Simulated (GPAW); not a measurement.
# BN (Qingsongite): what the settings do to the optical spectrum, part 2 of 2

Settings are changed, step by step, from a base run on BN (Qingsongite).

GPAW 26.7.0; DFT, LDA, plane-wave PAW (GPAW data sets), scalar-relativistic, RPA, optical limit.

So far, electronic dielectric constant ε∞, mean over x, y and z (by symmetry where fewer were run): step 3 (dielectric function, RPA) 4.58.

### Step 7. Scissors of 1.6 eV

df.py

```python
from gpaw.response.df import DielectricFunction

df = DielectricFunction('full.gpw', frequencies={'type': 'nonlinear', 'domega0': 0.03, 'omega2': 8},
                        ecut=50,
                        eta=0.15,
                        nbands=16,
                        eshift=1.6,
                        txt='df.txt')
for direction in ['x']:
    df.get_dielectric_function(xc='RPA', direction=direction, filename=f'df_{direction}.csv')
```

Run with:

```
$ OMP_NUM_THREADS=1 python df.py
```

The log of the run:

```text
Using integrator: PointIntegrator
NonLinearFrequencyDescriptor(from 0.000 to 72.933 eV, 510 points)
Nonperiodic BCs:  [False False False]
Using integrator: PointIntegrator
NonLinearFrequencyDescriptor(from 0.000 to 72.933 eV, 510 points)
Nonperiodic BCs:  [False False False]

Calculating chi0 body with:
    Ground state adapter containing:
    Number of spins: 1
    Number of kpoints: 4096
    Number of irreducible kpoints: 145
    Number of completely occupied states: 4
    Number of partially occupied states: 4

    Linear response parametrization:
    q_c: [0.0, 0.0, 0.0]
[...]
Calculating chi0 optical extensions with:
    Ground state adapter containing:
    Number of spins: 1
    Number of kpoints: 4096
    Number of irreducible kpoints: 145
    Number of completely occupied states: 4
    Number of partially occupied states: 4

    Linear response parametrization:
    Number of frequency points: 510
    Planewave cutoff: 50.0
    Number of bands: 16
    Number of planewaves: 15
    Broadening (eta): 0.15
Integrating chi0 head and wings.

Symmetries of q_c:
    Direct symmetries (Uq -> q): 24
    Indirect symmetries (TUq -> q): 24
In total 48 allowed symmetries.

145 groups of equivalent kpoints. 96.4599609375% reduction.

Integral kind: spectral function wings
```

Elapsed: 3.8 s, on 1 thread of Arm Neoverse V1, shared host; peak memory 0.2 GiB.

Read-outs, printed or worked out from the files:

```
electronic dielectric constant ε∞, mean over x, y and z (by symmetry where fewer were run) : 4.191
```

The Im ε has structure finer than the step of the table below, so its rows give means over 0.5 eV, whole bins alone (the curve runs from 0 to 14.0 eV). Peaks (eV: height): base run 11.79: 14.6; scissors of 1.6 eV 13.43: 14.6.

The runs together. Im ε against photon energy; means over each step:

| photon energy (eV) | base run | scissors of 1.6 eV |
| --- | --- | --- |
| 0.5 | 0.00350 | 0.00238 |
| 1.0 | 0.00708 | 0.00481 |
| 1.5 | 0.0108 | 0.00732 |
| 2.0 | 0.0148 | 0.00996 |
| 2.5 | 0.0192 | 0.0128 |
| 3.0 | 0.0241 | 0.0159 |
| 3.5 | 0.0298 | 0.0193 |
| 4.0 | 0.0363 | 0.0231 |
| 4.5 | 0.0442 | 0.0275 |
| 5.0 | 0.0540 | 0.0326 |
| 5.5 | 0.0664 | 0.0386 |
| 6.0 | 0.0828 | 0.0459 |
| 6.5 | 0.105 | 0.0550 |
| 7.0 | 0.139 | 0.0666 |
| 7.5 | 0.194 | 0.0818 |
| 8.0 | 0.307 | 0.103 |
| 8.5 | 0.771 | 0.134 |
| 9.0 | 2.37 | 0.183 |
| 9.5 | 4.90 | 0.278 |
| 10.0 | 7.07 | 0.600 |
| 10.5 | 7.98 | 2.03 |
| 11.0 | 9.70 | 4.37 |
| 11.5 | 12.2 | 6.69 |
| 12.0 | 14.0 | 7.81 |
| 12.5 | 10.9 | 9.16 |
| 13.0 | 8.23 | 11.7 |
| 13.5 | 5.82 | 14.0 |

ε∞ goes from 4.58 to 4.19, at about the same cost with the bands' step included (this step alone took 3.8 s, against 3.7 s).

### Step 8. Scissors of 2 eV

Changes to df.py since step 7:

```diff
@@ -6,3 +6,3 @@
                         nbands=16,
-                        eshift=1.6,
+                        eshift=2.0,
                         txt='df.txt')
```

Run with:

```
$ OMP_NUM_THREADS=1 python df.py
```

The log of the run:

```text
Using integrator: PointIntegrator
NonLinearFrequencyDescriptor(from 0.000 to 72.933 eV, 510 points)
Nonperiodic BCs:  [False False False]
Using integrator: PointIntegrator
NonLinearFrequencyDescriptor(from 0.000 to 72.933 eV, 510 points)
Nonperiodic BCs:  [False False False]

Calculating chi0 body with:
    Ground state adapter containing:
    Number of spins: 1
    Number of kpoints: 4096
    Number of irreducible kpoints: 145
    Number of completely occupied states: 4
    Number of partially occupied states: 4

    Linear response parametrization:
    q_c: [0.0, 0.0, 0.0]
[...]
Calculating chi0 optical extensions with:
    Ground state adapter containing:
    Number of spins: 1
    Number of kpoints: 4096
    Number of irreducible kpoints: 145
    Number of completely occupied states: 4
    Number of partially occupied states: 4

    Linear response parametrization:
    Number of frequency points: 510
    Planewave cutoff: 50.0
    Number of bands: 16
    Number of planewaves: 15
    Broadening (eta): 0.15
Integrating chi0 head and wings.

Symmetries of q_c:
    Direct symmetries (Uq -> q): 24
    Indirect symmetries (TUq -> q): 24
In total 48 allowed symmetries.

145 groups of equivalent kpoints. 96.4599609375% reduction.

Integral kind: spectral function wings
```

It took 3.8 s on 1 thread; peak memory 0.2 GiB.

Numbers from this step:

| Item | Value |
| --- | --- |
| electronic dielectric constant ε∞, mean over x, y and z (by symmetry where fewer were run) | 4.107 |

The runs together. The Im ε by photon energy; read off at these points:

| photon energy (eV) | base run | scissors of 2 eV |
| --- | --- | --- |
| 0.00 | 0 | 0 |
| 0.50 | 0.00350 | 0.00218 |
| 1.00 | 0.00707 | 0.00440 |
| 1.50 | 0.0108 | 0.00669 |
| 2.00 | 0.0148 | 0.00909 |
| 2.50 | 0.0192 | 0.0117 |
| 3.00 | 0.0241 | 0.0144 |
| 3.50 | 0.0297 | 0.0175 |
| 4.00 | 0.0363 | 0.0209 |
| 4.50 | 0.0442 | 0.0247 |
| 5.00 | 0.0539 | 0.0291 |
| 5.50 | 0.0662 | 0.0343 |
| 6.00 | 0.0825 | 0.0405 |
| 6.50 | 0.105 | 0.0481 |
| 7.00 | 0.138 | 0.0575 |
| 7.50 | 0.192 | 0.0696 |
| 8.00 | 0.299 | 0.0857 |
| 8.50 | 0.679 | 0.108 |
| 9.00 | 2.41 | 0.141 |
| 9.50 | 5.38 | 0.195 |
| 10.00 | 7.22 | 0.302 |
| 10.50 | 7.95 | 0.685 |
| 11.00 | 9.57 | 2.42 |
| 11.50 | 11.9 | 5.35 |
| 11.79 | 14.6 | 6.17 |
| 12.00 | 13.9 | 7.21 |
| 12.50 | 10.3 | 7.95 |
| 13.00 | 8.10 | 9.58 |
| 13.50 | 5.65 | 11.9 |

ε∞ goes from 4.58 to 4.11, at about the same cost with the bands' step included (this step alone took 3.8 s, against 3.7 s).

### Step 9. Cost and result

Times include the step that made the bands; memory is that of the last step alone.

Times are for 1 thread of Arm Neoverse V1, shared host. Results by setting:

| no. | run | electronic dielectric constant ε∞, mean over x, y and z (by symmetry where fewer were run) | time | memory (GiB) |
| --- | --- | --- | --- | --- |
| 1 | dielectric function, RPA | 4.582 | 20 s | 0.2 |
| 2 | scissors of 0.4 eV | 4.476 | 21 s | 0.2 |
| 3 | scissors of 0.8 eV | 4.375 | 21 s | 0.2 |
| 4 | scissors of 1.2 eV | 4.281 | 21 s | 0.2 |
| 5 | scissors of 1.6 eV | 4.191 | 21 s | 0.2 |
| 6 | scissors of 2 eV | 4.107 | 21 s | 0.2 |

### Step 10. Outcome

| Property | Result |
| --- | --- |
| electronic dielectric constant ε∞, mean over x, y and z (by symmetry where fewer were run) (RPA) | 4.58 |
| main peak of Im epsilon, first axis | 11.8 eV |

ε∞ moves most in “scissors of 2 eV” (-10 %), “scissors of 1.6 eV” (-9 %) and “scissors of 1.2 eV” (-7 %). On the mesh the gap is 4.29 eV and the least direct gap 8.66 eV, so on this mesh the band edges lie at different points. Across the runs of step 9 the electronic dielectric constant ε∞, mean over x, y and z (by symmetry where fewer were run) runs from 4.11 (scissors of 2 eV) to 4.58 (dielectric function, RPA). Excitons and phonon-assisted transitions are missing; LDA gaps are as a rule too small, which pulls the onset down and ε∞ up. The sum runs over mesh points, so small or evenly spaced maxima can still be ripples of the mesh.

[Machine, clock and banner lines and Python warnings are left out of the logs.]

[Logs are printed without paths, hosts, clocks, repeated set-up lines and the standing remarks that a program may print on its own settings, such as how far it seeks lower states.]

[Hosts, paths, dates, database ids (printed as entryN), source tags and the programs' standing remarks are cut or masked in the printed files.]
